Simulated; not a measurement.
# TiS2 (P-3m1) under uniaxial strain along c, part 3 of 3

Aim: how do the optical modes of TiS2 (P-3m1) shift and split under this strain?

DFT PBE+D3(BJ), scalar-relativistic, plane waves, PAW; PAW set soft_1.

So far, highest optical mode at the zone centre (no LO-TO term) (cm⁻¹): step 4 (modes at rest) 380; step 6 (strain 4 %) 374.

The database entry behind the starting cell is an old determination (1949), so it need not match the best structure at ambient conditions.

## 8. Modes of this member: uniaxial strain of -4 % along c

The zone-centre modes follow for uniaxial strain of -4 % along c.

Input file input.yaml:

```yaml
crystal:
  lattice:
    - [3.3724397089, 0.0, 0.0]
    - [-1.6862198544, 2.9206184606, 0.0]
    - [0.0, 0.0, 5.3022179837]
  atoms:
    - { symbol: S, position: [0.3333333332, 0.6666666668, 0.2660880206] }
    - { symbol: S, position: [0.6666666668, 0.3333333332, 0.7339119794] }
    - { symbol: Ti, position: [0.0, 0.0, 0.0] }
kpoints:
  mp_grid: { grid: [15, 15, 8] }
hamiltonian:
  xc: pbe
  dispersion: d3bj
  pseudopotentials: { kind: paw, paw: { folder: soft_1 } }
scf:
  occupations: { method: methfessel_paxton, width: 0.2 }
output:
  eigenvalues: true
phonons:
  method: dfpt
```

Command:

```console
$ dft run input.yaml --threads 4 --pin off --max-ram 10240MiB --backend cpu --events-out ev --progress --plain --runs-dir out
```

Numbers of over 12 decimals in the logs are rounded to 6 here.

What it wrote:

```text
[...]
Crystal: 3 atoms, lattice volume = 52.225 Å³
Basis set: ecut = 420 eV, 1025 PW (Γ), exchange–correlation on 48×48×72 points (8 copies of the dense FFT grid, shifted against one another)
Bands: 16, of which v1, the nominal top of the filled ones, is band 12 counted from 1 (11 counted from 0)
Symmetry: 12 space group operations
k-points: 488 of 1800 (irreducible under 2 space group operations, time reversal used)
[...]
k-point 2: bands = [... 8 lower, 6.2961, 8.1555, 9.0807, 9.0807, 9.6716, 9.6716, 10.6802, 12.8387]
  k-point 487: bands = [... 8 lower, 5.6424, 6.0145, 6.5347, 7.3132, 10.1615, 10.8612, 11.0456, 12.2315]
[...]
ASR residual: 2.763e-5 → 0.000e0 eV/Å²; symmetrization residual: 7.649e-6 eV/Å²
[...]
ASR residual per site (eV/Å²): 2.76e-5 2.76e-5 6.40e-6
  Γ frequencies (cm⁻¹): 0.00 0.00 0.00 177.69 177.69 248.42 248.42 351.15 385.76
[...]
[key lines of the parts left out:]
SCF converged after 12 iterations
Free energy (F): -4308.823364 eV
Fermi energy:    9.201445 eV
```

Run time: 92 s. Hardware: 4 threads of Intel Xeon at 2.50GHz (Skylake/Cascade Lake), shared host; peak memory 1.4 GiB; 5.2 min of CPU time.

This step gave:

| Item | Value |
| --- | --- |
| sum-rule residual before enforcement | 2.76e-5 eV/Å² |
| highest optical mode at the zone centre (no LO-TO term) | 385.8 cm⁻¹ |
| lowest optical zone-centre mode | 177.7 cm⁻¹ |

Patterns of degenerate modes are one choice out of their space. The modes at Γ (shares of kinetic energy by element, %):

```
mode  frequency (cm⁻¹)  symmetry  S %  Ti %
   1               0.0  acoustic   57    43
   2               0.0  acoustic   57    43
   3               0.0  acoustic   57    43
   4             177.7        Eu   43    57
   5             177.7        Eu   43    57
   6             248.4        Eg  100     0
   7             248.4        Eg  100     0
   8             351.1       A1g  100     0
   9             385.8       A2u   43    57
```

Displacements in mode 5 (177.7 cm⁻¹), the largest set to 1:
```
S1   0.00 -0.75  0.00
S2   0.00 -0.75  0.00
Ti3  0.00  1.00  0.00
```

Displacements in mode 6 (248.4 cm⁻¹), the largest set to 1:
```
S1   0.00  1.00  0.00
S2   0.00 -1.00  0.00
Ti3  0.00  0.00  0.00
```

The lowest optical mode is real, 178 cm⁻¹, and the highest lies at 385.8 cm⁻¹.

## 9. The series together

The members are set side by side, also those not shown above.

Stress is positive in compression; energies are extrapolated to zero smearing, and E0 is that at rest; the edges not held and the atoms are relaxed in each cell; all runs use 15×15×8 k points and Methfessel-Paxton smearing of 0.2 eV. State of the crystal along the series:

```
strain (%)  stress along the axis (GPa)  free strain along a (%)  free strain along b (%)  E - E0 (meV/atom)
        -4                        3.092                   0.3536                   0.3536              6.335
        -3                        2.156                   0.2443                   0.2443              3.361
        -2                        1.331                   0.1497                   0.1497              1.397
        -1                       0.6124                  0.06835                  0.06835             0.3177
         0                     0.003025                        0                        0                  0
         1                      -0.5037                 -0.05808                 -0.05808             0.3072
         2                      -0.9116                  -0.1076                  -0.1076              1.115
         3                       -1.245                  -0.1496                  -0.1496              2.319
         4                       -1.525                  -0.1844                  -0.1844              3.857
```

Optical modes are counted from below at rest and tracked from member to member by their patterns, and modes that stay within 0.3 cm⁻¹ of each other stand once; labels, where given, are those at rest; the edges not held and the atoms are relaxed in each cell; all runs use 15×15×8 k points and Methfessel-Paxton smearing of 0.2 eV. Optical modes along the series:

```
strain (%)  optical mode 1 Eu (cm⁻¹)  optical mode 2 Eg (cm⁻¹)  optical mode 3 A1g (cm⁻¹)  optical mode 4 A2u (cm⁻¹)
        -4                     177.7                     248.4                      351.1                      385.8
        -3                     174.6                     246.9                      348.6                      384.4
        -2                     172.1                     245.6                      346.3                      383.2
        -1                     169.9                     244.2                        344                      381.9
         0                       168                     243.1                      341.9                      380.4
         1                     166.1                       242                      339.9                      378.6
         2                     164.3                     241.1                      338.2                      376.7
         3                     162.4                     240.3                      336.7                        375
         4                     160.5                     239.6                      335.4                      373.7
```

Value and slope at zero strain of a cubic (a lower polynomial where under five rows exist) through the rows within 2 % of rest. Slopes at rest:

```
              mode  frequency (cm⁻¹)  shift per percent of strain (cm⁻¹)  shift per GPa of compressive stress (cm⁻¹)
 optical mode 1 Eu               168                               -1.87                                        3.36
 optical mode 2 Eg               243                               -1.13                                        2.02
optical mode 3 A1g             341.9                               -2.08                                        3.73
optical mode 4 A2u             380.4                               -1.65                                        2.96
```

## 10. Outcome

| Quantity | Value |
| --- | --- |
| members | 9 |
| highest optical mode at the zone centre (no LO-TO term), at rest | 380.4 cm⁻¹ |
| Young’s modulus along c | 55.7 GPa |
| optical mode 1 Eu, shift per percent | -1.87 cm⁻¹ |
| optical mode 2 Eg, shift per percent | -1.13 cm⁻¹ |
| optical mode 3 A1g, shift per percent | -2.08 cm⁻¹ |
| optical mode 4 A2u, shift per percent | -1.65 cm⁻¹ |

The stress changes by 0.56 GPa for each percent, a Young’s modulus of 56 GPa along c. For each percent the free edge responds with -0.06 %. The fastest shift in the table of slopes is -2.1 cm⁻¹ for each percent (optical mode 3 A1g), or 3.7 cm⁻¹ for each GPa of compressive stress. For small strain, the measured shift of a line that Raman or infrared light can see, divided by its slope, estimates the stress, if the state of stress is of this kind. These are harmonic frequencies at zero temperature: anharmonic shifts, linewidths and thermal expansion are left out. With no gap, or one that is small against the smearing, the frequencies hang on the k mesh and the smearing, most of all near Kohn anomalies. A semilocal functional can close a gap that the real compound would have, so the metallic treatment may be an artefact of the level. In the phonons the program holds the C6 weights of the dispersion term fixed, leaving out their change with coordination. Only the zone centre was solved, so an instability at another wavevector cannot show here.

[Logs are printed without paths, hosts, clocks, repeated set-up lines and the standing remarks that a program may print on its own settings, such as how far it seeks lower states.]

[Hosts, paths, dates, database ids (printed as entryN), source tags and the programs' standing remarks are cut or masked in the printed files.]
